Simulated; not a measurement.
# C_i (6-fold void) in C (Fd-3m), charge −1, part 2 of 2

One charge state (−1) of a self-interstitial in C (Fd-3m), run in a cell of 54 host atoms with 1 C put in.

Plane-wave PAW DFT, PBEsol; relaxation and single points of a defect supercell at fixed charge in a uniform background.

So far. Step 2 (Relaxation, PBEsol): Among the bonds that opened: C45–C44 1.54 to 2.18 Å; C45–C40 1.54 to 2.18 Å.

**3. Single point on the relaxed structure**

Level of this step: plane-wave PAW DFT, PBEsol; single point of a charged defect supercell on the structure relaxed with PBEsol; PAW set soft_1.

This run also reports how far each state near the gap is spread, and the spin density at the nuclei.

File qm1_M1.point/input.yaml:

```yaml
crystal:
  checkpoint: "../qm1_M1.relax.run"
  host: checkpoint
total_charge: -1
basis:
  ecutwfc: 420
  xc_grid: 2
hamiltonian:
  xc: pbesol
  pseudopotentials: { kind: paw, paw: { folder: soft_1 }, xc_functional: pbe }
kpoints:
  mp_grid: { grid: [2, 2, 2], shift: [0.5, 0.5, 0.5] }
magnetization:
  spin_polarized: true
  initial_magnetization: 1
  spin_locking: { lock_magnetization: hard }
scf:
  occupations: { method: fixed }
  max_iter: 60
output:
  forces: true
  eigenvalues: true
  charged_corrections:
    epsilon: 5.87
    static_epsilon: 5.87
    defect_position: [0.708333, 0.208333, 0.208333]
  eigenstates: { localisation: true }
  populations: true
  efg: {}
checkpoint:
  read: "../qm1_M1.relax.run"
  write: "../qm1_M1.point.run"
  compress: false
  write_wavefunctions: false
  write_every: 100000
```

On the command line:

```
$ dft run input.yaml --threads 4 --pin off --max-ram 15073MiB --backend cpu --events-out ev --progress --plain --runs-dir out
```

Numbers of over 12 decimals in the logs are rounded to 6 here.

Log:

```text
[...]
crystal.checkpoint: the structure is that of <dir>, a `relax` run, at its step 15: its result, under pbesol at a charge of -1 e; 55 atoms read, 0 with a starting moment; crystal.structure_sha256 for this input is
[...]
Crystal: 55 atoms, lattice volume = 302.948 Å³
Basis set: ecut = 420 eV, 5961 PW (Γ), exchange–correlation on 108×108×108 points (8 copies of the dense FFT grid, shifted against one another)
Bands: 166, of which v1, the nominal top of the filled ones, is band 111 counted from 1 (110 counted from 0)
Symmetry: 1 space group operations
[...]
k-points: 4 of 8 (time reversal used)
[...]
Stability of the state it starts from, as read at its close in the collinear treatment: not read negative (Ritz values of 1 − χ₀K, real part plus size of imaginary part, from 1.0 to 1.8, by its mixing steps under no symmetry); [...]
Starting moments: Σ|m| = 1 μB on 55 of 55 sites; this step starts from the density that it was given
[...]
SCF iter   1: F=—  HF=-13537.812850 eV  |F-HF|=—  |Δ(HF+E_count)|=         —  Δρ=6.61e-7 (↑2.45e-7 ↓6.61e-7)  dr2=1.36e-9  dr2_m=4.08e-10  M=1.000 μB ∫|m|=1.036 μB  β_m=0.30  ethr=1.96e-12  ⟨swp⟩=4.1  Hψ=3109  notcnv=0
[...]
SCF iter   2: F=-13537.812850 eV  HF=-13537.812850 eV  |F-HF|=1.09e-11  |Δ(HF+E_count)|=  1.46e-11  Δρ=3.18e-7 (↑2.06e-7 ↓3.18e-7)  dr2=3.13e-10  dr2_m=1.18e-10  M=1.000 μB ∫|m|=1.036 μB  ethr=1.00e-12  ⟨swp⟩=2.0  Hψ=1385  notcnv=0
SCF 1 converged in 2 iterations: F = -13537.812850 eV  dr2 = 3.13e-10
[...]
SCF converged after 2 iterations
[...]
Magnetization: 1.0000 μB (111.0000 up, 110.0000 down)
Absolute magnetization: 1.0361 μB (∫|ρ↑−ρ↓|, with the PAW one-centre terms)
[...]
Per-site moments (μB) at R_I (Å): [(0.000556256, 0.632931), (0.00148379, 0.629131), (0.00747385, 0.606020), [... 52 left out ...]
Free energy (F): -13537.812850 eV
[...]
Internal energy: -13537.812850 eV  (E = F + TS)
E sigma→0 (E₀):  -13537.812850 eV
Fermi energy:    17.288161 (↑ 16.928276, ↓ 17.288161) eV
[...]
--- Forces (eV/Å), atoms counted from 1 ---
  atom   1  C      0.00072658     0.00074599     0.00110394
  atom   2  C     -0.00042767     0.00012001    -0.00033712
  [... 19 atoms left out ...]
  atom  22  C      0.00086386    -0.00160386     0.00040931
  [... 3 atoms left out ...]
  atom  26  C      0.00179919     0.00075123    -0.00035900
  atom  27  C     -0.00155807     0.00173937     0.00145514
  [... 10 atoms left out ...]
  atom  38  C     -0.00011753     0.00006249     0.00110100
  atom  39  C      0.00071835     0.00002765     0.00034269
  atom  40  C      0.00208866     0.00343092     0.00193388
  [... 2 atoms left out ...]
  atom  43  C     -0.00114042    -0.00237344    -0.00113234
  atom  44  C      0.00023797     0.00238814     0.00789462
  atom  45  C     -0.00374956     0.00984241    -0.01518746
  [... 9 atoms left out ...]
  atom  55  C      0.00137005    -0.01230998    -0.00394367
  max |Σ_I F_I| component: 8.93e-6 eV/Å
--- PAW observables at the nuclei: V_zz in 10²¹ V/m², potentials from the cell's mean, atoms counted from 1 ---
  [... 42 lines on atoms farther from the defect left out ...]
  atom  22  C  V_zz =    -0.136457   η = 0.8043   by run symmetry: allowed
            electrostatic potential = -419.311902 V   contact ρ = 860.108113 e/Å³   contact ρ_s (e/Å³): all electrons +0.062032, valence +0.061829
  [... 6 lines on atoms farther from the defect left out ...]
  atom  26  C  V_zz =    -0.124428   η = 0.8966   by run symmetry: allowed
[...]
atom  27  C  V_zz =    +0.182124   η = 0.2190   by run symmetry: allowed
[...]
atom  38  C  V_zz =    -0.297654   η = 0.0445   by run symmetry: allowed
[...]
atom  39  C  V_zz =    -0.870696   η = 0.6587   by run symmetry: allowed
[...]
atom  40  C  V_zz =    -2.144220   η = 0.4997   by run symmetry: allowed
[...]
atom  43  C  V_zz =    -1.129632   η = 0.6293   by run symmetry: allowed
[...]
atom  44  C  V_zz =    -2.129949   η = 0.5060   by run symmetry: allowed
[...]
atom  45  C  V_zz =    +2.955815   η = 0.5070   by run symmetry: allowed
[...]
atom  55  C  V_zz =    +2.935910   η = 0.5073   by run symmetry: allowed
[...]
--- Charged-cell corrections in eV (Makov–Payne, q = -1.000 e, ε = 5.870) ---
[...]
E_corr1          = +0.527473  (monopole, q²α_M/2εL)
[...]
--- Band table (eV; the first three rows and the last of 8) ---
[...]
[... further k-points left out ...]
--- Löwdin populations: 55 sites ---
  site symbol       q [e]    m [muB]
     0      C      4.0003     0.0008
     1      C      4.0079     0.0027
  [... 19 atoms left out ...]
    21      C      3.9992     0.0030
  [... 3 atoms left out ...]
    25      C      4.0005     0.0000
    26      C      4.0061     0.0015
  [... 10 atoms left out ...]
    37      C      4.0081     0.0032
    38      C      3.9801     0.0175
    39      C      3.9765     0.0121
  [... 2 atoms left out ...]
    42      C      3.9817     0.0089
    43      C      3.9758     0.0120
    44      C      4.1828     0.3690
  [... 9 atoms left out ...]
    54      C      4.1839     0.3632
  spilling = 0.003797 (of n_electrons = 221.000000)
```

The job ended after 15 s (4 threads of Intel Xeon Platinum 8375C at 2.90GHz (Ice Lake), shared host; peak memory 1.3 GiB).

From eigenstates.tsv, first k-point; energies on the run's zero. The participation number counts the atoms that a state is spread over, of 55; bands count from 0.

```
spin  band  energy (eV)  occupation  participation  largest share on  share
down   104       11.963        1.00           51.7               C28   0.04
down   105       12.288        1.00           47.9               C55   0.04
down   106       12.629        1.00           20.6               C55   0.12
down   107       13.170        1.00           53.7               C53   0.02
down   108       13.431        1.00           53.5               C44   0.03
down   109       16.683        1.00            8.0               C45   0.24
down   110       16.852        0.00            8.7               C45   0.23
down   111       17.999        0.00           53.3                C2   0.02
down   112       18.175        0.00           53.4                C1   0.02
down   113       18.360        0.00           49.2               C48   0.03
down   114       18.481        0.00           46.9               C36   0.04
  up   105       12.249        1.00           43.8               C55   0.05
  up   106       12.527        1.00           25.6               C55   0.10
  up   107       13.147        1.00           53.6               C14   0.02
  up   108       13.402        1.00           53.9               C44   0.02
  up   109       16.133        1.00            7.1               C45   0.28
  up   110       16.271        1.00            7.4               C55   0.27
  up   111       17.977        0.00           53.5               C38   0.02
  up   112       18.156        0.00           53.5               C54   0.02
  up   113       18.348        0.00           49.3               C48   0.03
  up   114       18.459        0.00           47.4               C36   0.04
  up   115       18.687        0.00           42.0               C20   0.05
```

Löwdin populations of the atoms near the centre, and their excess over far atoms of the same element, which can also hold differences between inequivalent host sites (the log counts sites from 0):

```
atom  distance from the centre (Å)  electrons  excess
 C55                          0.91      4.184   0.186
 C44                          1.46      3.976  -0.022
 C40                          1.47      3.976  -0.021
 C39                          1.53      3.980  -0.017
 C43                          1.55      3.982  -0.016
 C38                          1.56      4.008   0.010
 C45                          2.05      4.183   0.185
 C22                          2.27      3.999   0.002
```

The largest moments in the atoms' spheres: C45 0.12, C55 0.12, C51 0.01, C7 0.01, C29 0.01, C28 0.01 μB.

Isotropic hyperfine couplings from the contact spin densities (Fermi contact term with core polarisation, no dipolar part), the largest:

```
atom  isotope  distance from the centre (Å)  contact spin density (e/Å³)  A (MHz)
 C46      13C                          3.09                        0.142     23.7
 C44      13C                          1.46                        0.132     21.9
 C40      13C                          1.47                        0.132     21.9
 C28      13C                          2.50                        0.113     18.9
 C51      13C                          3.81                        0.111     18.5
 C47      13C                          3.80                        0.109     18.2
 C39      13C                          1.53                       0.0949     15.8
  C3      13C                          2.35                       0.0905     15.1
  C7      13C                          2.34                       0.0903     15.0
 C43      13C                          1.55                       0.0889     14.8
```

**4. A series in cutoff**

qm1_M1.s0/input.yaml, as its differences from qm1_M1.point/input.yaml of step 3:

```diff
@@ -5,3 +5,3 @@
 basis:
-  ecutwfc: 420
+  ecutwfc: 250
   xc_grid: 2
@@ -26,8 +26,4 @@
     defect_position: [0.708333, 0.208333, 0.208333]
-  eigenstates: { localisation: true }
-  populations: true
-  efg: {}
 checkpoint:
-  read: "../qm1_M1.relax.run"
-  write: "../qm1_M1.point.run"
+  write: "../qm1_M1.s0.run"
   compress: false
```

Single points on the same structure, on Intel Xeon Platinum 8375C at 2.90GHz (Ice Lake), shared host:

```
setting  threads  energy less the last (eV)  largest force (eV/Å)  SCF cycles   time  peak memory (GiB)
    250        4                    21.6288                 0.275          12  8.9 s               0.83
    300        4                     4.9094                 0.131          12   10 s               0.97
    460        4                     0.0446                 0.015          13   19 s                1.5
    600        4                     0.0163                 0.015          13   42 s                2.1
    700        4                     0.0029                 0.015          12   32 s                2.5
    800        4                     0.0000                 0.015          13   39 s                2.9
```

From the caveats of place-levels on the PBEsol run of this state at a 2×2×2 shifted mesh, each cut to its opening words:

- charge −1 (1 μB): its alignment with the host at atomic sites is doubtful: the mean over the far sites moves by +0.0509 eV from their farther parts to their nearer, more than [...]
- charge −1 (1 μB): the far atoms show a dipole or second moment of the defect's charge, for which the correction takes or leaves out 0.291 eV: further moments aren't read, and [...]
- charge −1 (1 μB): filled levels lie above empty ones at the fixed electron count

**5. Results**

```yaml
charge: −1
total_moment: 1.00 μB, locked in the input
energy_gained_in_the_first_finished_relaxation_of_this_state_as_set_up: 11.97 eV, from the start as set up
largest_displacement_from_the_places_given_at_the_start: 0.91 Å
neighbours_of_c55: C 1.29, C 1.39, C 1.39, C 2.16, C 2.17, C 2.18, C 2.18, C 2.18, C 2.18 Å
correction_by_place_levels_image_charge_and_alignment_pbesol: 0.20 eV
states_at_the_filling_edge: highest filled above lowest empty
```

**Reading.** At charge −1 the cell relaxes by 11.97 eV from its start (a figure that depends in part on that start) in its first finished relaxation; after the last one (PBEsol) atoms stand up to 0.91 Å from the places given at the start. place-levels (PBEsol) holds charge −1 at 1 μB, and puts (0/−1) at 3.40 eV above the valence top, with a gap of 4.03 eV. The energy fell by 11.968 eV from the randomly displaced start; against the sites as typed, C55 ends farthest off, by 0.91 Å, once the mean shift is taken out. C55 ends 0.91 Å from where it was put, so the defect's name tells the start alone. Against a neutral run at the same places, place-levels reads the difference in charge as narrow (0.86 Å where it is widest against the cell, wide from 1.07 Å); the carrier so read can be that of either run. Under PBEsol at a 2×2×2 shifted mesh, the highest filled level lies above the lowest empty one, over k-points or spin channels, which fixed occupations don't describe. Keep in mind: the images are only 7.5 Å apart; PBEsol makes the gap too small and tends to spread out bound carriers.

[Logs are printed without paths, hosts, clocks, repeated set-up lines and the standing remarks that a program may print on its own settings, such as how far it seeks lower states.]

[Hosts, paths, dates, database ids (printed as entryN), source tags and the programs' standing remarks are cut or masked in the printed files.]

[A defect's name tells the site on which it was built; relaxed atoms can leave that site.]

[For some hosts the program warned that the k-mesh of the response run may be too coarse for force constants and the static dielectric constant; such warnings are not shown here.]
